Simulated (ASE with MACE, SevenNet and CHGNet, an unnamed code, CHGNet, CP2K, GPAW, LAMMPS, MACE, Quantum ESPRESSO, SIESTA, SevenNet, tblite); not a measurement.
# Machine-learned potentials runs on free surface of ionic liquid triethylsulfonium Cl- with Li salt at 450 K (71 atoms)

How do the settings of machine-learned potentials change the result for free surface of ionic liquid triethylsulfonium Cl- with Li salt at 450 K (71 atoms)? A plane-wave run serves as the yardstick.

Program: ASE with MACE, SevenNet and CHGNet. Level of theory: the method is named at each step. Results are calculated unless marked as measured.

### 1. Starting point

The cell holds 71 atoms: 18 C, 3 S, 45 H, 4 Cl and 1 Li. Its edges and angles: a = 8.913 Å, b = 8.913 Å, c = 21.571 Å, α = 90.0°, β = 90.0°, γ = 90.0°. 3 triethylsulfonium, 4 Cl-, 1 Li+ placed at random, at 1.11 g/cm³, as a film with 12 Å of vacuum; overlaps pushed apart, then 10 ps at 490 K with Joung-Cheatham ions (J. Phys. Chem. B 112, 9020 (2008)); MMFF94 bonds, angles, torsions, charges and radii (Halgren, J. Comput. Chem. 17, 490 (1996)) in harmonic and 12-6 forms; charges of ions scaled by 0.8. Snapshot after 30 ps at 450 K and fixed volume. Vacuum lies along c.

The yardstick, on the same geometry:

| Quantity | Value |
| --- | --- |
| method | Kohn-Sham DFT, PBE, SSSP efficiency 1.3.0 pseudopotentials, plane waves (Quantum ESPRESSO 7.5); sssp-pbe-1.3.0-efficiency, cutoffs 45/360 Ry, Γ point |
| r.m.s. force component | 1.027 eV/Å |
| longest force | 4.29 eV/Å |
| gap (highest filled to lowest empty level) | 0.8247 eV |
| time | 3.8 min on 2 MPI ranks of Arm Neoverse V2, shared host |
| CPU time | 7.7 min |

### 2. MACE MPA-0 medium potential

Method: machine-learned interatomic potential MACE MPA-0 medium, trained on PBE(+U) plane-wave data.

Input file run.py:

```python
import numpy as np
from ase.io import read
import mlip  # loads the published weights by name

atoms = read("structure.xyz")
atoms.calc = mlip.calc("mace-mpa-0-medium")
energy = atoms.get_potential_energy()
forces = atoms.get_forces()
print(f"energy {energy:.6f} eV")
print("forces (eV/A)")
for i, (a, f) in enumerate(zip(atoms, forces)):
    print(f"{i:4d} {a.symbol:2s} {f[0]:10.5f} {f[1]:10.5f} {f[2]:10.5f}")
```

Input file structure.xyz:

```xyz
71
Lattice="8.91343 0.00000 0.00000 0.00000 8.91343 0.00000 0.00000 0.00000 21.57117" Properties=species:S:1:pos:R:3 pbc="T T T"
C 8.74434 6.80184 1.87669
C 0.53882 7.44049 3.07907
S 1.66628 6.20250 3.81292
C 3.02834 6.08966 2.63729
C 3.80015 7.30384 2.16273
C 2.49995 7.29832 4.93635
C 2.26027 6.95916 6.34732
H 0.37499 6.51420 0.96811
H 8.06318 7.47204 1.41615
H 8.11247 6.06488 2.28050
H 1.19378 8.26631 2.73177
H 8.77064 7.93866 3.69493
H 3.68267 5.35118 2.97596
H 2.60914 5.67580 1.71383
H 3.81317 7.44485 1.09668
H 3.44665 8.30063 2.59242
H 4.86379 7.07602 2.39418
H 2.22301 8.33103 4.76507
H 3.50039 7.23182 4.81620
H 2.68303 7.72429 6.98733
H 1.20233 6.75371 6.54556
H 2.77921 6.13101 6.61803
C 0.98066 2.59167 4.74005
C 8.57802 2.58195 5.38179
S 8.48755 1.76851 6.98518
C 6.83821 2.24012 7.43213
C 5.92155 1.28041 6.61070
C 0.47981 3.11061 7.78482
C 0.42223 2.73696 9.23872
H 1.39798 1.52304 4.67339
H 1.77921 2.99607 5.40487
H 1.02094 3.01532 3.70808
H 7.78766 2.13414 4.73315
H 8.46535 3.63347 5.47606
H 6.71573 2.00258 8.47014
H 6.58328 3.28727 7.31910
H 5.75540 1.75808 5.66114
H 6.26222 0.32276 6.43295
H 4.92841 1.25350 6.98453
H 0.04207 4.04991 7.46298
H 1.52518 3.06257 7.55120
H 8.34582 2.39067 9.50555
H 1.19725 2.01845 9.40201
H 0.79374 3.40796 10.00083
C 6.76164 5.73446 19.81981
C 7.38406 4.40716 20.13712
S 8.76894 4.16988 18.83206
C 0.39353 2.48872 19.37911
C 8.45492 1.45743 18.51669
C 1.07639 4.98947 19.80298
C 2.36598 5.04607 19.11939
H 6.26489 6.11426 20.74478
H 5.91237 5.55512 19.09351
H 7.49263 6.40359 19.29498
H 7.89257 4.57455 21.05346
H 6.59451 3.57491 20.20140
[... 11 atom lines left out ...]
Cl 6.82813 6.53417 8.68585
Cl 5.99321 4.05320 2.77621
Cl 2.54184 2.37177 0.90966
Li 5.02192 2.17488 1.58850
```

Launch:

```
> OMP_NUM_THREADS=1 python run.py > output.txt
```

What it wrote:

```text
energy -350.216810 eV
forces (eV/A)
   0 C     0.68056    0.75548    0.27465
   1 C     1.78010   -0.18817   -3.71293
   2 S    -0.16951    0.63531   -0.05311
   3 C    -1.18817    0.91698   -2.43727
   4 C     0.16965    1.20731    1.71879
   5 C    -1.77060    0.84715    1.21546
   6 C    -2.13574    1.39186    0.25188
   7 H     0.71779   -0.38052    0.66880
   8 H    -0.98250    1.41306   -0.17285
   9 H    -0.87628   -1.76019    0.20002
  10 H     0.05384   -0.19867    0.00374
  11 H    -1.19127    0.00853    1.82955
  12 H     1.14357   -1.43972    1.14299
  13 H    -0.51749   -0.50734    0.04001
  14 H    -0.38586   -0.04642   -0.74654
  15 H     0.68427   -1.09881   -0.41874
  16 H    -0.38486    0.57692    0.25356
  17 H    -0.32078    0.36618   -0.55950
  18 H     3.48104   -0.30546   -1.16958
  19 H    -0.27495    0.52935    0.32200
  20 H    -0.08833    0.37384    0.46537
  21 H     1.65808   -2.94919    0.79518
  22 C     2.99429   -2.78751   -0.13128
  23 C    -1.04306   -0.59279   -1.54605
[...]
63 H    -0.40418   -0.42490   -0.56783
  64 H    -0.63419   -1.02923    0.28931
  65 H     0.21906    0.48268    0.06407
  66 Cl    0.10595    0.25632    0.10575
  67 Cl    0.10066    0.01633   -0.41282
  68 Cl   -0.07742   -0.29535    0.00613
  69 Cl    0.18499    0.07737    0.20988
  70 Li   -0.20856    0.12448   -0.24388
```

Banners, paths, timers and routine set-up lines are dropped from the logs unmarked, and long logs keep their key lines alone; longer cuts are marked.

Compared with the plane-wave run:

```yaml
r_m_s_force_component: 1.012 eV/Å
r_m_s_difference_of_force_components: 123.7 meV/Å
longest_difference_of_force_vectors: 597.5 meV/Å
force_difference_over_r_m_s_force: 12.05 %
slope_of_forces_against_the_reference_s: 0.9791
correlation_of_force_components: 0.9927
```

Length of the force difference by element (eV/Å):

| element | atoms | mean | most |
| --- | --- | --- | --- |
| C | 18 | 0.31 | 0.49 |
| Cl | 4 | 0.13 | 0.19 |
| H | 45 | 0.097 | 0.21 |
| Li | 1 | 0.088 | 0.088 |
| S | 3 | 0.48 | 0.60 |

Local excerpt of 9 atoms (numbers count through the whole input) about C2, which bears the longest force; x, y, z are measured from there.

| atom | x | y | z | distance (Å) | bonds | Fx | Fy | Fz (eV/Å) |
| --- | --- | --- | --- | --- | --- | --- | --- | --- |
| C2 | 0.00 | 0.00 | 0.00 | 0.00 | 4 | 1.78 | -0.19 | -3.71 |
| H12 | -0.68 | 0.50 | 0.62 | 1.05 | 1 | -1.19 | 0.01 | 1.83 |
| H11 | 0.65 | 0.83 | -0.35 | 1.11 | 1 | 0.05 | -0.20 | 0.00 |
| C1 | -0.71 | -0.64 | -1.20 | 1.53 | 4 | 0.68 | 0.76 | 0.27 |
| S3 | 1.13 | -1.24 | 0.73 | 1.83 | 3 | -0.17 | 0.64 | -0.05 |
| H10 | -1.34 | -1.38 | -0.80 | 2.08 | 1 | -0.88 | -1.76 | 0.20 |
| H9 | -1.39 | 0.03 | -1.66 | 2.17 | 1 | -0.98 | 1.41 | -0.17 |
| H8 | -0.16 | -0.93 | -2.11 | 2.31 | 1 | 0.72 | -0.38 | 0.67 |
| H18 | 1.68 | 0.89 | 1.69 | 2.54 | 1 | -0.32 | 0.37 | -0.56 |

Atoms are counted from 1 here, from 0 in the log.

Forces lie 12 % from the reference's.

### 3. SevenNet l3i5 potential

Method: machine-learned interatomic potential SevenNet l3i5, trained on PBE(+U) plane-wave data.

run.py, as its differences from that of step 2:

```diff
@@ -5,3 +5,3 @@
 atoms = read("structure.xyz")
-atoms.calc = mlip.calc("mace-mpa-0-medium")
+atoms.calc = mlip.calc("7net-l3i5")
 energy = atoms.get_potential_energy()
```

structure.xyz is that of step 2.

What it wrote:

```text
energy -350.183472 eV
forces (eV/A)
   0 C     0.39619    0.53091    0.17997
   1 C     1.81603    0.04074   -3.30955
   2 S     0.31064    0.74519   -0.30479
   3 C    -1.44391    0.81477   -2.20696
   4 C     0.49440    1.36691    1.60888
   5 C    -2.12778    0.78887    0.76528
   6 C    -2.17433    1.20913    0.52769
   7 H     0.75011   -0.44727    0.64468
   8 H    -0.90403    1.46274   -0.03495
   9 H    -0.87809   -1.76726    0.08271
  10 H     0.08587   -0.23218    0.02720
  11 H    -1.27231    0.12624    1.71609
  12 H     1.23323   -1.68915    1.06637
  13 H    -0.59159   -0.65030    0.20549
  14 H    -0.45784   -0.05530   -0.73170
  15 H     0.72602   -0.99043   -0.39330
  16 H    -0.38563    0.62629    0.24879
  17 H    -0.31041    0.41349   -0.51074
  18 H     3.42429   -0.34986   -1.19910
  19 H    -0.15998    0.60537    0.30821
  20 H    -0.16328    0.37935    0.47870
  21 H     1.72796   -2.99388    0.85869
  22 C     3.29199   -2.85911   -0.29084
  23 C    -1.23467   -0.41224   -1.33879
[...]
63 H    -0.54471   -0.52530   -0.46671
  64 H    -0.66853   -0.98490    0.24444
  65 H     0.19017    0.52179    0.18635
  66 Cl    0.29452    0.11508    0.02026
  67 Cl    0.06046   -0.10284   -0.41277
  68 Cl   -0.04759   -0.22493   -0.00990
  69 Cl    0.11228    0.22143    0.14790
  70 Li   -0.22464    0.15720   -0.23620
```

Against the reference:

- r.m.s. force component: 0.9942 eV/Å
- r.m.s. difference of force components: 118.9 meV/Å
- longest difference of force vectors: 818.8 meV/Å
- force difference over r.m.s. force: 11.58 %
- slope of forces against the reference's: 0.9623
- correlation of force components: 0.9936

Against the first run (12 %), the force difference from the reference is 12 %.

### 4. CHGNet r2SCAN potential

Method: machine-learned interatomic potential CHGNet r2SCAN, trained on r2SCAN plane-wave data.

run.py, as its differences from that of step 3:

```diff
@@ -5,3 +5,3 @@
 atoms = read("structure.xyz")
-atoms.calc = mlip.calc("7net-l3i5")
+atoms.calc = mlip.calc("chgnet-r2scan")
 energy = atoms.get_potential_energy()
```

structure.xyz is that of step 3.

What it wrote:

```text
CHGNet vr2scan initialized with 412,525 parameters
CHGNet will run on cpu
energy -399.960693 eV
forces (eV/A)
   0 C     0.66694    0.58250   -0.08014
   1 C     1.64948   -0.03126   -2.85990
   2 S    -0.12607    0.33006   -0.03070
   3 C    -1.02275    0.77544   -1.64339
   4 C     0.32074    1.25229    1.28739
   5 C    -2.54330    0.39611    0.34875
   6 C    -1.84154    1.43266    0.43644
   7 H     0.55779   -0.29750    0.63821
   8 H    -0.86194    1.15636   -0.11355
   9 H    -0.75488   -1.39105    0.25329
  10 H    -0.20934   -0.37320    0.01846
  11 H    -1.04182    0.23415    1.65252
  12 H     0.96650   -1.32655    0.80704
  13 H    -0.25819   -0.24755    0.28761
  14 H    -0.16102   -0.01991   -0.46088
  15 H     0.58674   -1.22935   -0.40670
  16 H    -0.49358    0.48635   -0.04157
  17 H    -0.21677    0.34024   -0.34265
  18 H     3.52767   -0.19600   -0.99764
  19 H    -0.15531    0.37483    0.21635
  20 H    -0.03704    0.22472    0.20258
  21 H     1.43083   -2.52590    0.70928
  22 C     3.01615   -2.21315   -0.48244
  23 C    -1.19284   -0.86939   -1.07228
[...]
63 H    -0.64246   -0.39971   -0.61705
  64 H    -0.52631   -0.97193    0.42941
  65 H     0.01159    0.67020    0.23360
  66 Cl    0.02596    0.02512    0.22136
  67 Cl    0.19667   -0.09029   -0.41935
  68 Cl   -0.01781   -0.18221   -0.09376
  69 Cl    0.12860    0.17759    0.02552
  70 Li   -0.11249    0.03593   -0.16703
```

Compared with the plane-wave run:

* r.m.s. force component: 0.8677 eV/Å
* r.m.s. difference of force components: 294 meV/Å
* longest difference of force vectors: 1870 meV/Å
* force difference over r.m.s. force: 28.64 %
* slope of forces against the reference's: 0.8162
* correlation of force components: 0.9657

Against the first run (12 %), the force difference from the reference is 29 %; this potential was trained at another functional than the reference's, which explains only part of so large a difference.

### 5. Side by side

Differences are against the plane-wave reference, forces as r.m.s. over components; share is that over the reference's r.m.s. force, slope the least-squares factor from reference forces to these. Total energies of different programs have different zeros and aren't compared.

| run | Δ force, r.m.s. (meV/Å) | share (%) | slope | cores | CPU time | memory (GiB) |
| --- | --- | --- | --- | --- | --- | --- |
| reference | - | - | - | 2 | 7.7 min | 2.6 |
| MACE MPA-0 medium potential | 124 | 12.0 | 0.979 | 1 | - | - |
| SevenNet l3i5 potential | 119 | 11.6 | 0.962 | 1 | - | - |
| CHGNet r2SCAN potential | 294 | 28.6 | 0.816 | 1 | - | - |

CPU time is summed over cores on a shared host, where runs went side by side, so it is rough. Memory under MPI is the largest rank's times the ranks.

### 6. What came out

| Item | Value |
| --- | --- |
| nearest in forces | a tie at 12 % of 2 runs: MACE MPA-0 medium potential; SevenNet l3i5 potential |

**Reading.** Machine-learned potentials differ by 12 % (SevenNet l3i5 potential) to 29 % (CHGNet r2SCAN potential); they were trained on other programs' data, some at another functional. Machine-learned potentials mimic data converged in k, so the reference's own k-point error enters their differences. The network of contacts between molecules at the start is that of the classical potential that made the cell, and needn't be the one that DFT or experiment would give. The reference's PBE has no dispersion term, which matters for the binding between molecules or layers. The electronic-structure runs sample only Γ, in a cell whose shortest periodic width is 9 Å.

[Also dropped from logs without a mark: logging warnings of Python, and SIESTA's first energy breakdown and zero terms.]

[Logs are printed without paths, hosts, clocks, repeated set-up lines and the standing remarks that a program may print on its own settings, such as how far it seeks lower states.]

[Hosts, paths, dates, database ids (printed as entryN), source tags and the programs' standing remarks are cut or masked in the printed files.]

[The MMFF94 radii named for the starting cell were scaled by 0.96; in molecules described by MMFF94, hydrogen bound to N, O or S took a small fixed 12-6 site in their place.]
